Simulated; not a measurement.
## P_C (−1) in a 54-atom cell of SiC (F-43m)

Aim: the structure, spin and electronic states of P_C in SiC (F-43m) with charge −1. The model is a cell of 54 host atoms with 1 C taken out and 1 P put in.

Program: an electronic-structure code. Level of theory: plane-wave PAW DFT, r2SCAN; relaxation and single points of a defect supercell at fixed charge in a uniform background. Results are calculated unless marked as measured.

**1. The structure**

The cell holds 54 atoms: 27 Si, 26 C and 1 P. Cell: a = 9.242 Å, b = 9.242 Å, c = 9.242 Å, α = 60.0°, β = 60.0°, γ = 60.0°. It derives from SiC (space group F-43m). Nearest the centre at fractional (0.417, 0.417, 0.417): P28 at 0.00 Å, Si29 at 1.89 Å, Si33 at 1.89 Å, Si45 at 1.89 Å, Si27 at 1.89 Å, C46 at 3.08 Å, C34 at 3.08 Å, C16 at 3.08 Å. The cell carries charge −1.

Structure file:

```xyz
54
Lattice="0.0000 6.5349 6.5349 6.5349 0.0000 6.5349 6.5349 6.5349 0.0000" Properties=species:S:1:pos:R:3 pbc="T T T"
Si    0.0000    0.0000    0.0000
C     1.0891    1.0891    1.0891
Si    2.1783    2.1783    0.0000
C     3.2674    3.2674    1.0891
Si    4.3566    4.3566    0.0000
C     5.4457    5.4457    1.0891
Si    2.1783    0.0000    2.1783
C     3.2674    1.0891    3.2674
Si    4.3566    2.1783    2.1783
C     5.4457    3.2674    3.2674
Si    6.5349    4.3566    2.1783
C     7.6240    5.4457    3.2674
Si    4.3566    0.0000    4.3566
C     5.4457    1.0891    5.4457
Si    6.5349    2.1783    4.3566
C     7.6240    3.2674    5.4457
Si    8.7132    4.3566    4.3566
C     9.8023    5.4457    5.4457
Si    0.0000    2.1783    2.1783
C     1.0891    3.2674    3.2674
Si    2.1783    4.3566    2.1783
C     3.2674    5.4457    3.2674
Si    4.3566    6.5349    2.1783
C     5.4457    7.6240    3.2674
Si    2.1783    2.1783    4.3566
C     3.2674    3.2674    5.4457
Si    4.3566    4.3566    4.3566
P     5.4457    5.4457    5.4457
Si    6.5349    6.5349    4.3566
C     7.6240    7.6240    5.4457
Si    4.3566    2.1783    6.5349
C     5.4457    3.2674    7.6240
Si    6.5349    4.3566    6.5349
C     7.6240    5.4457    7.6240
Si    8.7132    6.5349    6.5349
C     9.8023    7.6240    7.6240
Si    0.0000    4.3566    4.3566
C     1.0891    5.4457    5.4457
Si    2.1783    6.5349    4.3566
C     3.2674    7.6240    5.4457
Si    4.3566    8.7132    4.3566
C     5.4457    9.8023    5.4457
Si    2.1783    4.3566    6.5349
C     3.2674    5.4457    7.6240
Si    4.3566    6.5349    6.5349
C     5.4457    7.6240    7.6240
Si    6.5349    8.7132    6.5349
C     7.6240    9.8023    7.6240
Si    4.3566    4.3566    8.7132
C     5.4457    5.4457    9.8023
Si    6.5349    6.5349    8.7132
C     7.6240    7.6240    9.8023
Si    8.7132    8.7132    8.7132
C     9.8023    9.8023    9.8023
```

Known beforehand: the electronic dielectric constant, 7.06, and the static one, 10.43, computed on the host (DFPT, PBEsol, on the r2SCAN cell), and a cell off the functional's own equilibrium shifts the ionic part.

The cell's shortest repeat is 9.2 Å.

**2. Geometry, r2SCAN**

Each atom starts 0.05 Å or so off its site in a random direction: a symmetric start keeps its symmetry, and would miss off-centre moves and Jahn–Teller distortions. Forces are taken on a 2×2×2 shifted mesh. The cell holds 1 electron more than the neutral one, with a uniform background that keeps it neutral on the whole.

qm1.relax/input.yaml reads:

```yaml
crystal:
  lattice:
    - [0.0, 2.17829624, 2.17829624]
    - [2.17829624, 0.0, 2.17829624]
    - [2.17829624, 2.17829624, 0.0]
  atoms:
    - { symbol: Si, position: [0.0, 0.0, 0.0] }
    - { symbol: C, position: [0.25, 0.25, 0.25] }
  supercell: [3, 3, 3]
  defects: [{ substitution: { at: 27, symbol: P } }]
total_charge: -1
basis:
  ecutwfc: 500
  xc_grid: 2
hamiltonian:
  xc: r2scan
  pseudopotentials: { kind: paw, paw: { folder: soft_1 } }
kpoints:
  mp_grid: { grid: [2, 2, 2], shift: [0.5, 0.5, 0.5] }
scf:
  occupations: { method: fixed }
  max_iter: 60
output:
  forces: true
  charged_corrections: { epsilon: 7.06, static_epsilon: 10.43 }
relax:
  f_tol: 0.02
  max_steps: 80
  random_displacement: { amplitude: 0.05, seed: 6161 }
checkpoint:
  write: "../qm1.relax.run"
  compress: false
  write_wavefunctions: true
  write_every: 100000
```

The run is started by

```console
$ dft run input.yaml --threads 4 --pin off --max-ram 7536MiB --backend cpu --events-out ev --progress --plain --runs-dir out
```

Numbers of over 12 decimals in the logs are rounded to 6 here.

The log of the run:

```text
[... repeated set-up lines and file paths are left out, and long positions are rounded to six places ...]
Engine: dft, x86_64-unknown-linux-gnu
Pseudopotentials: kind: paw
Pseudopotential: Si, paw, valence charge 4, recommended cutoff 500 eV (meta_gga), soft_1/Si.paw
Pseudopotential: C, paw, valence charge 4, recommended cutoff 500 eV (meta_gga), soft_1/C.paw
Pseudopotential: P, paw, valence charge 5, recommended cutoff 500 eV (meta_gga), soft_1/P.paw
Functional definition: r2SCAN
  parameter k0 = 0.174
  parameter k1 = 0.065
  parameter a1 = 4.9479
  exchange = r2scan_x(k0 = k0, k1 = k1, a1 = a1)
  correlation = r2scan_c
Crystal: 54 atoms, lattice volume = 558.142 Å³
Basis set: ecut = 500 eV, 14163 PW (Γ), exchange–correlation on 144×144×144 points (8 copies of the dense FFT grid, shifted against one another)
Bands: 163, of which v1, the nominal top of the filled ones, is band 109 counted from 1 (108 counted from 0)
Symmetry: 1 space group operations
k-points: 4 of 8 (time reversal used)
Non-local potential: Si, projectors of the file, l = 0: 2, l = 1: 2, l = 2: 1
Non-local potential: C, projectors of the file, l = 0: 2, l = 1: 2, l = 2: 1
Non-local potential: P, projectors of the file, l = 0: 2, l = 1: 2, l = 2: 1
PAW form: soft (Blöchl's): semilocal exchange-correlation on the pseudo side does not see the compensation charge
PAW frozen core: Si, regenerated for the run's functional (the file was generated under x = pbe(κ = 0.804, μ = 0.219515), c = pbe(β = 0.066725))
PAW frozen core: C, regenerated for the run's functional (the file was generated under x = pbe(κ = 0.804, μ = 0.219515), c = pbe(β = 0.066725))
PAW frozen core: P, regenerated for the run's functional (the file was generated under x = pbe(κ = 0.804, μ = 0.219515), c = pbe(β = 0.066725))
PAW one-centre angular grid: Si, 302 points (default); XC on 160 Gauss nodes
PAW one-centre angular grid: C, 302 points (default); XC on 219 of its mesh's 2255 points in the sphere
PAW one-centre angular grid: P, 302 points (default); XC on 160 Gauss nodes
Initial density: superposition of atomic densities (chi_scale 0.1, normalization cell, long waves kept (reshape's long-wave potential 0.09 eV rms))
Initial wavefunctions: pseudopotential atomic-orbital guess
Functional: x = r2scan, c = r2scan; τ floored in thin density (d = 2e-4 eV/Å³)
SCF iter   1: F=—  HF=-24578.270597 eV  |F-HF|=—  |Δ(HF+E_count)|=         —  Δρ=1.29e-1  dr2=1.12e2  dr2_τ=1.33e1  ethr=3.10e-3  ⟨swp⟩=6.0  Hψ=2381  notcnv=0  defer=203
preconditioner: auto → Resta (q_TF=auto, 2.333 Å⁻¹)  ε∞=3.9  [insulator: Δε(μ)=0.160 eV  Ē_g=13.513 eV  n_scr=112 (ndim 8)  ℏωp=23.2 eV  f_vac=0.000  ε∞_Penn≈3.9]
SCF iter   2: F=—  HF=-24551.181877 eV  |F-HF|=—  |Δ(HF+E_count)|=    2.71e1  Δρ=4.89e-2  dr2=1.23e1  dr2_τ=1.25e0  ethr=3.10e-3  ⟨swp⟩=3.8  Hψ=1451  notcnv=0  defer=203
SCF iter   3: F=—  HF=-24551.676440 eV  |F-HF|=—  |Δ(HF+E_count)|=   4.95e-1  Δρ=1.81e-2  dr2=1.20e0  dr2_τ=4.34e-2  ethr=3.10e-3  ⟨swp⟩=2.2  Hψ=1013  notcnv=0  defer=207
SCF iter   4: F=—  HF=-24551.908072 eV  |F-HF|=—  |Δ(HF+E_count)|=   2.32e-1  Δρ=1.85e-3  dr2=1.73e-2  dr2_τ=1.92e-3  ethr=5.52e-4  ⟨swp⟩=3.8  Hψ=904  notcnv=0  defer=208
SCF iter   5: F=—  HF=-24551.909248 eV  |F-HF|=—  |Δ(HF+E_count)|=   1.18e-3  Δρ=5.10e-4  dr2=1.50e-3  dr2_τ=1.10e-4  ethr=7.95e-6  ⟨swp⟩=5.0  Hψ=1249  notcnv=0  defer=208
SCF iter   6: F=—  HF=-24551.909345 eV  |F-HF|=—  |Δ(HF+E_count)|=   9.70e-5  Δρ=1.27e-4  dr2=1.04e-4  dr2_τ=7.96e-6  ethr=6.90e-7  ⟨swp⟩=2.2  Hψ=950  notcnv=0  defer=208
SCF iter   7: F=-24551.909363 eV  HF=-24551.909363 eV  |F-HF|=4.67e-7  |Δ(HF+E_count)|=   1.86e-5  Δρ=3.29e-5  dr2=5.92e-6  dr2_τ=4.98e-7  ethr=4.59e-9  ⟨swp⟩=3.8  Hψ=2656  notcnv=0
SCF 1 converged in 7 iterations: F = -24551.909363 eV  dr2 = 5.92e-6
  greatest PAW one-centre occupation: 0.834 electrons in one spin orbital (limit 2), on the P atom at site 27 (counted from 0), in its partial waves of l = 0
relax step   1: F+E_penalty+E_count = -24551.90936280 eV  Δ(F+E_penalty+E_count) = +0.000e0 eV  max|allowed force component| = 7.406e0 eV/Å  Δτ_max = 0.0000 Å  (7 SCF iters, dr2 threshold 1.00e-5 eV, accepted)
[... the SCF cycles and remarks between the steps are left out from here to the last step ...]
relax step   2: F+E_penalty+E_count = -24557.89516765 eV  Δ(F+E_penalty+E_count) = -5.986e0 eV  max|allowed force component| = 2.133e0 eV/Å  Δτ_max = 0.1988 Å  (6 SCF iters, dr2 threshold 1.00e-4 eV, accepted)
relax step   3: F+E_penalty+E_count = -24558.79782543 eV  Δ(F+E_penalty+E_count) = -9.027e-1 eV  max|allowed force component| = 3.327e-1 eV/Å  Δτ_max = 0.1066 Å  (5 SCF iters, dr2 threshold 1.00e-4 eV, accepted)
relax step   4: F+E_penalty+E_count = -24558.81639280 eV  Δ(F+E_penalty+E_count) = -1.857e-2 eV  max|allowed force component| = 7.815e-2 eV/Å  Δτ_max = 0.0157 Å  (4 SCF iters, dr2 threshold 6.92e-6 eV, accepted)
SCF iter   1: F=—  HF=-24558.817477 eV  |F-HF|=—  |Δ(HF+E_count)|=         —  Δρ=2.02e-4  dr2=2.05e-4  dr2_τ=1.42e-4  ethr=1.61e-6  ⟨swp⟩=5.0  Hψ=1308  notcnv=0  defer=208
SCF iter   2: F=—  HF=-24558.817494 eV  |F-HF|=—  |Δ(HF+E_count)|=   1.70e-5  Δρ=1.12e-4  dr2=5.52e-5  dr2_τ=5.62e-7  ethr=9.41e-8  ⟨swp⟩=2.0  Hψ=936  notcnv=0  defer=208
SCF iter   3: F=—  HF=-24558.817267 eV  |F-HF|=—  |Δ(HF+E_count)|=   2.26e-4  Δρ=1.95e-5  dr2=1.89e-6  dr2_τ=1.26e-7  ethr=2.53e-8  ⟨swp⟩=2.0  Hψ=827  notcnv=0  defer=208
SCF iter   4: F=—  HF=-24558.817268 eV  |F-HF|=—  |Δ(HF+E_count)|=   6.42e-7  Δρ=5.03e-6  dr2=1.24e-7  dr2_τ=5.01e-9  ethr=8.65e-10  ⟨swp⟩=2.0  Hψ=873  notcnv=0  defer=208
SCF iter   5: F=-24558.817268 eV  HF=-24558.817268 eV  |F-HF|=3.24e-9  |Δ(HF+E_count)|=   8.72e-8  Δρ=1.31e-6  dr2=1.44e-8  dr2_τ=7.87e-10  ethr=4.59e-11  ⟨swp⟩=5.0  Hψ=1902  notcnv=0
SCF 5 converged in 5 iterations: F = -24558.817268 eV  dr2 = 1.44e-8
relax step   5: F+E_penalty+E_count = -24558.81726782 eV  Δ(F+E_penalty+E_count) = -8.750e-4 eV  max|allowed force component| = 1.969e-2 eV/Å  Δτ_max = 0.0046 Å  (5 SCF iters, accepted)
NSCF: frozen V_eff on 4 k-points
the band table was solved once a step of the walk had ended and its energy, with any forces and stress, was formed, with the checks that follow a solve (3831 applications of the Hamiltonian). They found nothing against the state; [...]
iter 1 solved again at ethr=6.63e-12 eV; its pass at ethr=3.10e-3 eV (dr2=1.45e-8 eV) is discarded
SCF iter   1: F=—  HF=-24558.817268 eV  |F-HF|=—  |Δ(HF+E_count)|=         —  Δρ=1.31e-6  dr2=1.44e-8  dr2_τ=7.88e-10  ethr=6.63e-12  ⟨swp⟩=1.0  Hψ=1820  notcnv=0
SCF iter   2: F=-24558.817268 eV  HF=-24558.817268 eV  |F-HF|=1.42e-9  |Δ(HF+E_count)|=  5.13e-10  Δρ=7.07e-7  dr2=3.10e-9  dr2_τ=7.45e-11  ethr=6.60e-12  ⟨swp⟩=3.2  Hψ=1448  notcnv=0
SCF 6 converged in 2 iterations: F = -24558.817268 eV  dr2 = 3.10e-9
NSCF: frozen V_eff on 4 k-points
the band table was solved once a step of the walk had ended and its energy, with any forces and stress, was formed, with the checks that follow a solve (2480 applications of the Hamiltonian). They found nothing against the state; [...]
SCF converged after 2 iterations
Free energy (F): -24558.817268 eV
Harris-Foulkes:  -24558.817268 eV  (|F-HF|=1.42e-9)
Internal energy: -24558.817268 eV  (E = F + TS)
E sigma→0 (E₀):  -24558.817268 eV
Fermi energy:    12.062012 eV
--- Per-component energies (eV) ---
  E_band       = 732.273457
  E_kinetic    = 3634.619241
  E_local      = -2503.356742  (includes V_loc(G=0)·N_el)
  E_nonlocal   = 1205.578680
  E_hartree    = 856.242086
  E_xc         = -2780.072046
  E_vxc        = -3210.742882  (∫ρ·V_xc dr)
  E_paw        = -17204.991616  (= ΣΔE_a)
  E_vpaw       = -255.615425  (= ΣTr[D̂ρ^β])
  E_aug_tail   = 0.000389  (compensation charges beyond the density's cutoff)
  E_vtau       = 149.306099  (kinetic-family band-sum trace: ∫τ·v_τ [+ j·A + Jᵃ·Aᵃ] dr)
  E_ewald      = -7764.038603
  E_core_change = -2.798657  (= ΣΔE_core)
  E_smearing   = -0.000000  (= −TS)
  E_closure    = 0.000000  (closes the sum)
  E_deformation_potential = -18.294961  (in the stress; not in F)
  Σ components = -24558.817268   (vs F -24558.817268, Δ=0.00e0)
--- Forces (eV/Å), atoms counted from 1 ---
  atom   1  Si     0.00029790     0.00186729     0.00064912
  atom   2  C      0.00003964     0.00426454    -0.00302827
  [... 9 atoms left out ...]
  atom  12  C      0.00324933     0.00613996     0.00168821
  [... 3 atoms left out ...]
  atom  16  C     -0.00395742     0.00068219     0.00232840
  [... 10 atoms left out ...]
  atom  27  Si    -0.01240144    -0.01381193    -0.01609544
  atom  28  P      0.00182018     0.01971505     0.00289050
  atom  29  Si    -0.01634741    -0.00280576     0.01121811
  atom  30  C      0.00026616    -0.01009396    -0.00642187
  [... 2 atoms left out ...]
  atom  33  Si     0.01426728    -0.00810886     0.01101512
  atom  34  C     -0.00697475     0.00062874    -0.00533382
  [... 10 atoms left out ...]
  atom  45  Si     0.01365256    -0.00047182    -0.01285685
  atom  46  C     -0.00356855    -0.00875424    -0.00249839
  [... 8 atoms left out ...]
  max |Σ_I F_I| component: 3.69e-3 eV/Å
--- Charged-cell corrections in eV (Makov–Payne, q = -1.000 e, ε = 10.430) ---
  F (periodic)     = -24558.817268  (uncorrected; the corrections below are reported, never added to it)
  E_corr1          = +0.242156  (monopole, q²α_M/2εL)
  F Makov-Payne    = -24558.575112  (F + E_corr1; no measured alignment; for a localised charge, not one spread in a band: unchecked)
  no potential alignment in this run, which stands beside a crystal: run the host's input off dft write-host-input, and read the two finished runs by dft place-levels (neither reads a slab, a wire or a sheet, whose cell leaves a vacuum)
--- Band table (eV) ---
  k-point 0: bands = ["-6.6299", "-5.5326", "-4.8743", "-4.8738", [... 155 left out ...] "17.9582", "18.4029", "18.4103", "18.4106"]
  k-point 1: bands = ["-6.2601", "-5.8882", "-5.5219", "-5.1984", [... 155 left out ...] "18.1588", "18.1658", "18.2855", "18.3296"]
  [... further k-points left out ...]
--- Relaxed structure (5 steps of the walk, 5 accepted, 0 SCFs on fresh bases) ---
  F+E_penalty+E_count = -24558.81726782 eV   max|allowed force component| = 1.969e-2 eV/Å
  atoms:
    - { symbol: Si, position: [0.000345, -0.000550, -0.000742] }
    - { symbol: C, position: [0.083831, 0.082922, 0.082726] }
    [... 9 atoms left out ...]
    - { symbol: C, position: [0.079807, 0.416914, 0.752697] }
    [... 3 atoms left out ...]
    - { symbol: C, position: [0.079870, 0.752887, 0.416696] }
    [... 10 atoms left out ...]
    - { symbol: Si, position: [0.322261, 0.321349, 0.321157] }
    - { symbol: P, position: [0.416877, 0.415837, 0.415811] }
    - { symbol: Si, position: [0.322894, 0.322087, 0.698903] }
    - { symbol: C, position: [0.417771, 0.416820, 0.752872] }
    [... 2 atoms left out ...]
    - { symbol: Si, position: [0.323064, 0.698727, 0.321946] }
    - { symbol: C, position: [0.417688, 0.753094, 0.416609] }
    [... 10 atoms left out ...]
    - { symbol: Si, position: [0.699966, 0.322072, 0.321812] }
    - { symbol: C, position: [0.753966, 0.416816, 0.416663] }
    [... 8 atoms left out ...]
```

Run time: 57 s. Hardware: 4 threads of Intel Xeon 6975P-C (Granite Rapids), shared host; peak memory 2.8 GiB; 3.5 min of CPU time.

Step by step:

```csv
step,energy less that of the first step (eV),largest force component (eV/Å)
1,0.0000,7.4057
2,-5.9858,2.1331
3,-6.8885,0.3327
4,-6.9070,0.0782
5,-6.9079,0.0197
```

The atoms that moved most (Å, from the sites as typed, ahead of the random displacement, the mean shift of all atoms taken out):

```csv
atom,dx,dy,dz,length
Si27,-0.152,-0.152,-0.152,0.263
Si29,0.143,0.142,-0.143,0.247
Si45,-0.143,0.142,0.143,0.247
Si33,0.141,-0.142,0.141,0.245
C10,0.012,-0.026,-0.026,0.038
C26,-0.025,-0.026,0.012,0.038
C22,-0.025,0.012,-0.025,0.038
C30,0.026,0.026,0.007,0.037
```

The largest force component ends at 0.0197 eV/Å, within the tolerance of 0.02 eV/Å. The energy fell by 6.91 eV, counted from the randomly displaced start.

Neighbours of P28 at the end:

```csv
atom,distance (Å)
Si33,2.135
Si45,2.136
Si29,2.136
Si27,2.141
C22,3.109
C26,3.110
C10,3.110
C24,3.114
C40,3.114
C12,3.114
C44,3.114
C16,3.115
C32,3.115
C30,3.124
C46,3.124
C34,3.124
```

(Part 1 of 2 ends here.)

[Logs are printed without paths, hosts, clocks, repeated set-up lines and the standing remarks that a program may print on its own settings, such as how far it seeks lower states.]

[Hosts, paths, dates, database ids (printed as entryN), source tags and the programs' standing remarks are cut or masked in the printed files.]

[A defect's name tells the site on which it was built; relaxed atoms can leave that site.]

[For some hosts the program warned that the k-mesh of the response run may be too coarse for force constants and the static dielectric constant; such warnings are not shown here.]
